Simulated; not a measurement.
# The hydrogen interstitial H_i (bond centre, by O) in ZnO (P6_3mc) at charge +1, part 2 of 2

Wanted: the geometry of H_i (bond centre, by O) at charge +1 in ZnO (P6_3mc), and the states that it brings. We take a cell of 72 host atoms with 1 H put in.

Plane-wave PAW DFT, r2SCAN and HSE06; relaxation and single points of a defect supercell at fixed charge in a uniform background.

So far. Step 3 (Single point on the relaxed structure): Under r2SCAN at the first k-point of a 2×2×2 shifted mesh, the highest filled state is spread over 54 of 73 atoms, and the lowest empty one, 2.75 eV above it, is spread over 70 of 73 atoms.

### Step 4. Relaxing the atoms, HSE06

Level of this step: plane-wave PAW DFT, HSE06; relaxation of all atoms of a supercell at fixed charge in a uniform background; PAW set soft_1.

A change of functional changes the forces, most of all where a carrier localises, so the structure is relaxed again under HSE06.

The sampling is now one point at (¼, ¼, ¼).

File qp1.hrelax/input.yaml:

```yaml
crystal:
  checkpoint: "../qp1.relax.run"
  host: checkpoint
total_charge: 1
basis:
  ecutwfc: 420
  xc_grid: 2
hamiltonian:
  xc: hse06
  pseudopotentials: { kind: paw, paw: { folder: soft_1 } }
kpoints:
  mp_grid: { grid: [1, 1, 1], shift: [0.25, 0.25, 0.25] }
scf:
  occupations: { method: fixed }
  max_iter: 100
output:
  forces: true
  charged_corrections:
    epsilon: [5.3, 5.3, 5.34]
    static_epsilon: [10.11, 10.11, 10.97]
    defect_position: [0.5, 0.333333, 0.470078]
relax:
  f_tol: 0.03
  max_steps: 40
  escape_saddle: false
checkpoint:
  write: "../qp1.hrelax.run"
  compress: false
  write_wavefunctions: true
  write_every: 100000
```

On the command line:

```bash
$ dft run input.yaml --threads 32 --pin off --max-ram 84787MiB --backend cuda --events-out ev --progress --plain --runs-dir out --max-vram 78GiB
```

Numbers of over 12 decimals in the logs are rounded to 6 here.

Output:

```text
[...]
Warning: kpoints.mp_grid.shift: disabling space-group detection — at a shift other than 0 and half a step a hybrid functional's run that is held to the crystal's symmetry can end above its lowest state, and by default nothing tells of it, so the full k-mesh [...]
[...]
exact exchange: scf.exx.singularity resolves to wigner_seitz, which cuts the screened interaction at the faces of the exchange supercell's Wigner-Seitz cell, so that each pair interacts once, at the shortest of its separations (the periodic images that this [...]
[...]
davidson cushion auto → on  (no smearing: the cushion is to keep the highest requested band from converging to the state above it; pin scf.eigensolver.cushion to override)
[...]
Crystal: 73 atoms, lattice volume = 850.248 Å³
Basis set: ecut = 420 eV, 16571 PW (Γ), exchange–correlation on 144×144×144 points (8 copies of the dense FFT grid, shifted against one another)
[...]
Free energy (F): -139945.789613 eV
[...]
Internal energy: -139945.789613 eV  (E = F + TS)
E sigma→0 (E₀):  -139945.789613 eV
Fermi energy:    5.817623 eV
[...]
--- Forces (eV/Å), atoms counted from 1 ---
  atom   1  Zn    -0.00581365    -0.00260172    -0.00119053
  atom   2  Zn     0.00215346    -0.00151271    -0.00433823
  atom   3  O     -0.00167906     0.00067973    -0.00083629
  [... 3 atoms left out ...]
  [... 67 more lines of this table ...]
  max |Σ_I F_I| component: 2.53e-3 eV/Å
[...]
--- Band table (eV) ---
[...]
guard bands above this table: 37 of the run's 397 bands. The solve was not asked for them (output.publish_guard_bands: true or output.eigenvalues: true publishes all)
--- Relaxed structure (3 steps of the walk, 3 accepted, 0 SCFs on fresh bases) ---
  F+E_penalty+E_count = -139945.78961256 eV   max|allowed force component| = 2.696e-2 eV/Å
  atoms:
    - { symbol: Zn, position: [0.224938, 0.113786, 0.249374] }
    - { symbol: Zn, position: [0.110205, 0.224124, 0.002704] }
    - { symbol: O, position: [0.221731, 0.108967, 0.441550] }
    [... 3 atoms left out ...]
  [... 67 more lines of this table ...]
```

Elapsed: 14 s, on 1 × NVIDIA GB200 with 32 threads of Arm Neoverse V2, shared host; peak memory 2.4 GiB.

The steps of the relaxation:

```
step  energy less that of the first step (eV)  largest force component (eV/Å)
   1                                   0.0000                          0.3438
   2                                  -0.0021                          0.0967
   3                                  -0.0028                          0.0270
```

The atoms that moved most (Å):

```
atom      dx      dy      dz  length
 H73  -0.003   0.001  -0.022   0.023
 O35   0.000  -0.006  -0.002   0.006
```

The largest force component ends at 0.0270 eV/Å, within the tolerance of 0.03 eV/Å. The energy fell by 0.00 eV.

Neighbours of H73 at the end:

```
atom  distance (Å)
 O35         0.959
Zn30         2.035
Zn33         2.278
Zn38         2.522
  O3         2.558
Zn62         2.588
 O27         2.657
 O28         2.660
```

### Step 5. Single point on the relaxed structure

This run also reports how far each state near the gap is spread.

File qp1.hyb/input.yaml:

```yaml
crystal:
  checkpoint: "../qp1.hrelax.run"
  host: checkpoint
total_charge: 1
basis:
  ecutwfc: 420
  xc_grid: 2
hamiltonian:
  xc: hse06
  pseudopotentials: { kind: paw, paw: { folder: soft_1 } }
kpoints:
  mp_grid: { grid: [1, 1, 1], shift: [0.25, 0.25, 0.25] }
scf:
  occupations: { method: fixed }
  max_iter: 100
output:
  forces: true
  charged_corrections:
    epsilon: [5.3, 5.3, 5.34]
    static_epsilon: [10.11, 10.11, 10.97]
    defect_position: [0.5, 0.333333, 0.470078]
  eigenvalues: true
  eigenstates: { localisation: true }
checkpoint:
  read: "../qp1.hrelax.run"
  write: "../qp1.hyb.run"
  compress: false
  write_wavefunctions: false
  write_every: 100000
```

Output:

```text
[...]
GPU FFT provider: cuFFT
GPU libraries: cuBLAS 13.8.1, cuFFT 12.4.0, cuSOLVER 12.3.2
[...]
Crystal: 73 atoms, lattice volume = 850.248 Å³
Basis set: ecut = 420 eV, 16571 PW (Γ), exchange–correlation on 144×144×144 points (8 copies of the dense FFT grid, shifted against one another)
Bands: 397, of which v1, the nominal top of the filled ones, is band 324 counted from 1 (323 counted from 0)
Symmetry: 1 space group operations
k-points: 1
[...]
Stability of the state it starts from, as read at its close in the unpolarized treatment: not read, because the functional holds exact exchange (a hybrid, or Hartree-Fock), whose exchange loop this test does not read (fock_operator)
[...]
GPU buffer pool allocated for 373248 grid points (all kernels)
[...]
Exchange kernel: α = 0.2500, screened, ω = 0.2079 Å⁻¹, Wigner–Seitz truncation, v(0) = 881.5643 eV·Å³, q-mesh 1×1×1, nearest image of the exchange supercell L = 9.70 Å, pair-density grid 45×45×50, without the augmentation charges, whose exchange is taken in [...]
Frozen-core exchange: fock
[...]
SCF iter   2: F=-139945.789613 eV  HF=-139945.789613 eV  |Δ(HF+E_count)|=   1.41e-8  Δρ=1.54e-6  dr2=1.31e-8  Hψ=1121
SCF 1 converged in 2 iterations: F = -139945.789613 eV  dr2 = 1.31e-8
  Residual-converged pass: ⟨swp⟩=2.0  Hψ=801  notcnv=0  max |occ|·‖R‖ = 4.1e-6 eV (tolerance 6.7e-6 eV)  dr2=1.33e-8  dr2_onsite=7.04e-9  max |Δocc| = 0.0e0
[...]
hybrid outer 1: dexx = +2.515e-9 eV, tail = 4.08e-8 eV
[...]
SCF 2 converged in 3 iterations: F = -139945.789613 eV  dr2 = 6.24e-10
[...]
Free energy (F): -139945.789613 eV
[...]
Internal energy: -139945.789613 eV  (E = F + TS)
E sigma→0 (E₀):  -139945.789613 eV
Fermi energy:    5.817632 eV
[...]
--- Forces (eV/Å), atoms counted from 1 ---
  atom   1  Zn    -0.00632283    -0.00245529    -0.00053907
  atom   2  Zn     0.00259943    -0.00154746    -0.00460444
  atom   3  O     -0.00157448     0.00071123    -0.00070905
  [... 3 atoms left out ...]
  [... 67 more lines of this table ...]
  max |Σ_I F_I| component: 5.05e-5 eV/Å
[...]
--- Band table (eV) ---
[...]
```

Wall time 8.8 s (1 × NVIDIA GB200 with 32 threads); peak memory 2.4 GiB; 40 s of CPU time.

Under HSE06 at one point at (¼, ¼, ¼), the highest filled state is spread over 49 of 73 atoms, and the lowest empty one, 4.05 eV above it, is spread over 70 of 73 atoms.

### Step 6. Outcome

```json
{"charge": "+1", "total moment": "none, the run has no spin polarisation", "energy gained in the first finished relaxation of this state as set up": "7.95 eV, from the start as set up", "largest displacement from the places given at the start (HSE06)": "0.72 Å, counted against the far atoms", "neighbours of H73 (HSE06)": "O 0.96, Zn 2.03, Zn 2.28, Zn 2.52, O 2.56, Zn 2.59 Å", "highest filled state at the first k-point (r2SCAN, 2×2×2 shifted mesh)": "spread over 54 of 73 atoms", "lowest empty state at the first k-point (r2SCAN, 2×2×2 shifted mesh)": "2.75 eV above it, spread over 70 of 73 atoms", "highest filled state at the first k-point (HSE06, one point at (¼, ¼, ¼))": "spread over 49 of 73 atoms", "lowest empty state at the first k-point (HSE06, one point at (¼, ¼, ¼))": "4.05 eV above it, spread over 70 of 73 atoms"}
```

In words: At charge +1 the cell relaxes by 7.95 eV from its start (a figure that depends in part on that start) in its first finished relaxation; after the last one (HSE06) atoms stand up to 0.72 Å from the places given at the start; at the first k-point (r2SCAN, 2×2×2 shifted mesh) the highest filled state is spread over 54 of 73 atoms and the lowest empty one lies 2.75 eV above it. The energy fell by 7.947 eV from the randomly displaced start; against the sites as typed, Zn30 ends farthest off, by 0.72 Å, once the mean shift is taken out. Under HSE06, first to last step the energy falls by 0.003 eV; the largest move, 0.023 Å, is that of H73. Keep in mind (HSE06 results): one k-point off the zone centre stands for the whole zone.

[Logs are printed without paths, hosts, clocks, repeated set-up lines and the standing remarks that a program may print on its own settings, such as how far it seeks lower states.]

[Hosts, paths, dates, database ids (printed as entryN), source tags and the programs' standing remarks are cut or masked in the printed files.]

[A defect's name tells the site on which it was built; relaxed atoms can leave that site.]

[For some hosts the program warned that the k-mesh of the response run may be too coarse for force constants and the static dielectric constant; such warnings are not shown here.]
